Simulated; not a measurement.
# Te_C in SiC (F-43m), charge −1, part 2 of 2

One charge state (−1) of a substitutional impurity in SiC (F-43m), run in a cell of 54 host atoms with 1 C taken out and 1 Te put in.

Plane-wave PAW DFT, r2SCAN; relaxation and single points of a defect supercell at fixed charge in a uniform background.

So far: The starting structure; Relaxation, r2SCAN.

**3. Single point**

Level of this step: plane-wave PAW DFT, r2SCAN; single point of a charged defect supercell on the structure relaxed with r2SCAN; PAW set soft_1.

This run also reports how far each state near the gap is spread, and the spin density at the nuclei.

The input, qm1_M1.point/input.yaml:

```yaml
crystal:
  checkpoint: "../qm1_M1.relax.run"
  host: checkpoint
total_charge: -1
basis:
  ecutwfc: 500
  xc_grid: 2
hamiltonian:
  xc: r2scan
  pseudopotentials: { kind: paw, paw: { folder: soft_1 } }
kpoints:
  mp_grid: { grid: [2, 2, 2], shift: [0.5, 0.5, 0.5] }
magnetization:
  spin_polarized: true
  initial_magnetization: 1
  spin_locking: { lock_magnetization: hard }
scf:
  occupations: { method: fixed }
  max_iter: 100
output:
  forces: true
  eigenvalues: true
  charged_corrections:
    epsilon: 7.06
    static_epsilon: 10.43
    defect_position: [0.416667, 0.416667, 0.416667]
  eigenstates: { localisation: true }
  populations: true
  efg: {}
checkpoint:
  read: "../qm1_M1.relax.run"
  write: "../qm1_M1.point.run"
  compress: false
  write_wavefunctions: false
  write_every: 100000
```

Command:

```
$ dft run input.yaml --threads 4 --pin off --max-ram 7536MiB --backend cpu --events-out ev --progress --plain --runs-dir out
```

Numbers of over 12 decimals in the logs are rounded to 6 here.

Log:

```text
[...]
crystal.checkpoint: the structure is that of <dir>, a `relax` run, at its step 10: its result, under r2scan at a charge of -1 e; 54 atoms read, 0 with a starting moment; crystal.structure_sha256 for this input is
Te: output.efg is read without spin–orbit coupling, which moves field gradients at and beside such atoms by some per cent and up to a factor of two; PAW files take it under magnetization.noncollinear and magnetization.spin_orbit
[...]
Crystal: 54 atoms, lattice volume = 558.142 Å³
Basis set: ecut = 500 eV, 14163 PW (Γ), exchange–correlation on 144×144×144 points (8 copies of the dense FFT grid, shifted against one another)
Bands: 169, of which v1, the nominal top of the filled ones, is band 115 counted from 1 (114 counted from 0)
Symmetry: 1 space group operations
[...]
k-points: 4 of 8 (time reversal used)
[...]
Stability of the state it starts from, as read at its close in the collinear treatment: not read, because the mixer in use, unlike msr1, does not test its closes by its own steps (another_mixer); its run was given moments
Starting moments: Σ|m| = 1 μB on 54 of 54 sites; this step starts from the density that it was given
[...]
SCF iter   1: F=—  HF=-30788.149484 eV  |F-HF|=—  |Δ(HF+E_count)|=         —  Δρ=3.69e-7 (↑3.56e-7 ↓3.69e-7)  dr2=2.53e-9  dr2_τ=6.31e-12  dr2_m=1.01e-11  M=1.000 μB ∫|m|=1.127 μB  β_m=1.20  ethr=3.50e-12  ⟨swp⟩=3.5  Hψ=3184  notcnv=0
[...]
SCF iter   2: F=-30788.149484 eV  HF=-30788.149484 eV  |F-HF|=4.91e-10  |Δ(HF+E_count)|=  4.84e-10  Δρ=2.82e-7 (↑2.80e-7 ↓2.82e-7)  dr2=1.55e-9  dr2_τ=3.65e-12  dr2_m=2.06e-12  M=1.000 μB ∫|m|=1.127 μB  ethr=1.10e-12  ⟨swp⟩=2.0  Hψ=1743  notcnv=0
SCF 1 converged in 2 iterations: F = -30788.149484 eV  dr2 = 1.55e-9
[...]
this state was not tested for a lower state beside it, because the mixer in use, unlike msr1, does not test its closes by its own steps (another_mixer; see scf.mixing.algorithm and scf.lower_state_search)
SCF converged after 2 iterations
Magnetization: 1.0000 μB (115.0000 up, 114.0000 down)
Absolute magnetization: 1.1295 μB (∫|ρ↑−ρ↓|, with the PAW one-centre terms)
[...]
Per-site moments (μB) at R_I (Å): [(0.000964066, 0.775248), (0.00274354, 0.775248), (0.00382716, 0.762612), [... 51 left out ...]
Free energy (F): -30788.149484 eV
[...]
Internal energy: -30788.149484 eV  (E = F + TS)
E sigma→0 (E₀):  -30788.149484 eV
Fermi energy:    12.468084 (↑ 12.472600, ↓ 12.055830) eV
[...]
--- Forces (eV/Å), atoms counted from 1 ---
  atom   1  Si    -0.00027601    -0.00190813     0.00022733
  atom   2  C     -0.00036103     0.00053522    -0.00007567
  [... 7 atoms left out ...]
  atom  10  C     -0.00283688    -0.00114285    -0.00166950
  [... 5 atoms left out ...]
  atom  16  C      0.00283708    -0.00139410    -0.00221010
  [... 9 atoms left out ...]
  atom  26  C     -0.00007098     0.00007053    -0.00123945
  atom  27  Si     0.00157005     0.00544869     0.00214806
  atom  28  Te    -0.00681283     0.01620639     0.00014066
  atom  29  Si    -0.00653561    -0.00125147     0.00341817
  [... 2 atoms left out ...]
  atom  32  C     -0.00405977     0.00077397     0.00033374
  atom  33  Si     0.00051146     0.00123943     0.00258481
  [... 6 atoms left out ...]
  atom  40  C      0.00189125    -0.00168242     0.00054605
  [... 4 atoms left out ...]
  atom  45  Si     0.00143214    -0.00057371    -0.00576330
  [... 9 atoms left out ...]
  max |Σ_I F_I| component: 5.50e-3 eV/Å
--- PAW observables at the nuclei: V_zz in 10²¹ V/m², potentials from the cell's mean, atoms counted from 1 ---
  [... 18 lines on atoms farther from the defect left out ...]
  atom  10  C  V_zz =    -0.878557   η = 0.9282   by run symmetry: allowed
            electrostatic potential = -419.439138 V   contact ρ = 865.824683 e/Å³   contact ρ_s (e/Å³): all electrons +0.222482, valence +0.234327
  [... 10 lines on atoms farther from the defect left out ...]
  atom  16  C  V_zz =    -0.920458   η = 0.8855   by run symmetry: allowed
[...]
atom  26  C  V_zz =    -0.912279   η = 0.9477   by run symmetry: allowed
[...]
atom  27  Si V_zz =    +2.430976   η = 0.1667   by run symmetry: allowed
[...]
atom  28  Te V_zz =    -8.983771   η = 0.5226   by run symmetry: allowed
[...]
atom  29  Si V_zz =    +3.526263   η = 0.1546   by run symmetry: allowed
[...]
atom  32  C  V_zz =    -0.885271   η = 0.8655   by run symmetry: allowed
[...]
atom  33  Si V_zz =    +4.436439   η = 0.1105   by run symmetry: allowed
[...]
atom  40  C  V_zz =    -0.917574   η = 0.8888   by run symmetry: allowed
[...]
atom  45  Si V_zz =    +4.438495   η = 0.1119   by run symmetry: allowed
[...]
--- Charged-cell corrections in eV (Makov–Payne, q = -1.000 e, ε = 7.060 of the electrons, 10.430 with the ions) ---
[...]
E_corr1          = +0.357746  (monopole, q²α_M/2εL)
  F Makov-Payne    = n/a  (the rows are of the electrons' constant alone; dft place-levels tells what screens the charge)
[...]
--- Band table (eV; the first three rows and the last of 8) ---
[...]
[... further k-points left out ...]
--- Löwdin populations: 54 sites ---
  site symbol       q [e]    m [muB]
     0     Si      2.9715     0.0044
     1      C      4.9902     0.0038
  [... 7 atoms left out ...]
     9      C      5.0072     0.0341
  [... 5 atoms left out ...]
    15      C      4.9928     0.0022
  [... 9 atoms left out ...]
    25      C      5.0057     0.0343
    26     Si      3.2241     0.1394
    27     Te     15.4840     0.0556
    28     Si      3.2004     0.1075
  [... 2 atoms left out ...]
    31      C      4.9960     0.0139
    32     Si      3.1706    -0.0036
  [... 6 atoms left out ...]
    39      C      4.9927     0.0022
  [... 4 atoms left out ...]
    44     Si      3.1707    -0.0036
  [... 9 atoms left out ...]
  spilling = 0.011600 (of n_electrons = 229.000000)
```

Wall time 44 s (4 threads of Arm Neoverse V2, shared host); peak memory 2.8 GiB; 2.7 min of CPU time.

States next to the filling edge at the first k-point, on the run's own zero (eigenstates.tsv). The participation number counts the atoms that a state is spread over, of 54; bands count from 0.

| spin | band | energy (eV) | occupation | participation | largest share on | share |
| --- | --- | --- | --- | --- | --- | --- |
| down | 108 | 9.426 | 1.00 | 33.0 | C6 | 0.05 |
| down | 109 | 9.460 | 1.00 | 32.5 | C52 | 0.05 |
| down | 110 | 9.628 | 1.00 | 13.3 | Te28 | 0.19 |
| down | 111 | 10.036 | 1.00 | 19.9 | Te28 | 0.13 |
| down | 112 | 10.136 | 1.00 | 15.3 | Te28 | 0.16 |
| down | 113 | 12.056 | 1.00 | 33.6 | Si27 | 0.10 |
| down | 114 | 12.464 | 0.00 | 38.9 | Si29 | 0.07 |
| down | 115 | 12.531 | 0.00 | 40.8 | Si3 | 0.05 |
| down | 116 | 13.134 | 0.00 | 42.1 | Si27 | 0.06 |
| down | 117 | 13.340 | 0.00 | 44.3 | Si29 | 0.05 |
| down | 118 | 13.368 | 0.00 | 44.4 | Si33 | 0.04 |
| up | 109 | 9.441 | 1.00 | 32.2 | C52 | 0.05 |
| up | 110 | 9.584 | 1.00 | 13.7 | Te28 | 0.18 |
| up | 111 | 10.017 | 1.00 | 19.7 | Te28 | 0.13 |
| up | 112 | 10.103 | 1.00 | 15.6 | Te28 | 0.16 |
| up | 113 | 11.500 | 1.00 | 25.0 | Si27 | 0.13 |
| up | 114 | 12.054 | 1.00 | 27.8 | Si29 | 0.11 |
| up | 115 | 12.511 | 0.00 | 41.0 | Si3 | 0.05 |
| up | 116 | 12.863 | 0.00 | 41.5 | Si45 | 0.05 |
| up | 117 | 13.246 | 0.00 | 46.5 | Si5 | 0.04 |
| up | 118 | 13.343 | 0.00 | 44.4 | Si33 | 0.04 |
| up | 119 | 13.414 | 0.00 | 45.4 | Si45 | 0.04 |

Löwdin populations of the atoms near the centre, and their excess over far atoms of the same element, which can also hold differences between inequivalent host sites (the log counts sites from 0):

| atom | distance from the centre (Å) | electrons | excess |
| --- | --- | --- | --- |
| Te28 | 0.09 | 15.484 | - |
| Si33 | 2.28 | 3.171 | 0.196 |
| Si45 | 2.29 | 3.171 | 0.197 |
| Si29 | 2.41 | 3.200 | 0.226 |
| Si27 | 2.47 | 3.224 | 0.250 |
| C16 | 3.12 | 4.993 | 0.005 |
| C32 | 3.13 | 4.996 | 0.008 |
| C10 | 3.13 | 5.007 | 0.019 |

The atoms' spheres hold 0.32 of the 1 μB, none over 0.04 μB.

Contact couplings A = (2/3) μ0 ge μB gN μN ρs / (2S h), for each element's most abundant magnetic isotope:

| atom | isotope | distance from the centre (Å) | contact spin density (e/Å³) | A (MHz) |
| --- | --- | --- | --- | --- |
| Te28 | 125Te | 0.09 | 1.20 | -251.9 |
| C10 | 13C | 3.13 | 0.222 | 37.1 |
| C22 | 13C | 3.14 | 0.222 | 37.0 |
| Si27 | 29Si | 2.47 | 0.268 | -35.3 |
| C26 | 13C | 3.13 | 0.211 | 35.2 |
| C12 | 13C | 3.13 | 0.205 | 34.1 |
| C24 | 13C | 3.14 | 0.205 | 34.1 |
| Si29 | 29Si | 2.41 | 0.248 | -32.7 |
| C8 | 13C | 5.33 | 0.186 | 30.9 |
| C20 | 13C | 5.32 | 0.185 | 30.9 |

From the caveats of place-levels on the r2SCAN run of this state at a 2×2×2 shifted mesh, each cut to its opening words:

- charge −1 (1 μB): it parts from the run at its places by a charge that spreads by about 2.3 Å along one vector (1.3 Å or more is wide), by its potential at epsilon 7.06, taken [...]
- charge −1 (1 μB): a band-filling correction moves a carrier to the host's band edge, which changes its energy by -0.793 eV
- charge −1 (1 μB): its alignment with the host at atomic sites is doubtful: the mean over the far sites moves by +0.0779 eV from their farther parts to their nearer, more than [...]
- charge −1 (1 μB): flagged: stability check not made

**4. Results**

| Quantity | Value |
| --- | --- |
| charge | −1 |
| total moment | 1.00 μB, locked in the input |
| energy gained in the first finished relaxation of this state as set up | 16.83 eV, from the randomly displaced start |
| largest displacement from the ideal sites | 0.59 Å |
| neighbours of Te28 | Si 2.33, Si 2.33, Si 2.38, Si 2.40, C 3.07, C 3.07, C 3.09, C 3.09, C 3.11 Å |
| move of Te28 off its site | 0.09 Å |
| states at the filling edge | highest filled above lowest empty |

At charge −1 the cell relaxes by 16.83 eV from its start (a figure that depends in part on that start) in its first finished relaxation; after the last one (r2SCAN) atoms stand up to 0.59 Å from the ideal sites. place-levels (r2SCAN) holds charge −1 at 1 μB, and puts (0/−1) at 1.92 eV (with band filling) above the valence top, with a gap of 1.71 eV. The energy fell by 16.827 eV from the randomly displaced start; against the sites as typed, Si27 ends farthest off, by 0.59 Å, once the mean shift is taken out. Against a neutral run at the same places, place-levels reads the difference in charge as wide (2.27 Å where it is widest against the cell, wide from 1.31 Å); the carrier so read can be that of either run. Under r2SCAN at a 2×2×2 shifted mesh, the highest filled level lies above the lowest empty one, over k-points or spin channels, which fixed occupations don't describe. Under r2SCAN at a 2×2×2 shifted mesh, the place-levels run that reads this state adds a band-filling term of -0.79 eV, which it does where it finds carriers beyond a band edge of the host. Under r2SCAN the spin or a carrier reads as spread out; as far as it is, those hyperfine couplings shrink as the cell grows and aren't those of a centre alone. Keep in mind: r2SCAN makes the gap too small and tends to spread out bound carriers; spin–orbit coupling, which can matter with heavy atoms, is left out.

[Logs are printed without paths, hosts, clocks, repeated set-up lines and the standing remarks that a program may print on its own settings, such as how far it seeks lower states.]

[Hosts, paths, dates, database ids (printed as entryN), source tags and the programs' standing remarks are cut or masked in the printed files.]

[A defect's name tells the site on which it was built; relaxed atoms can leave that site.]

[For some hosts the program warned that the k-mesh of the response run may be too coarse for force constants and the static dielectric constant; such warnings are not shown here.]
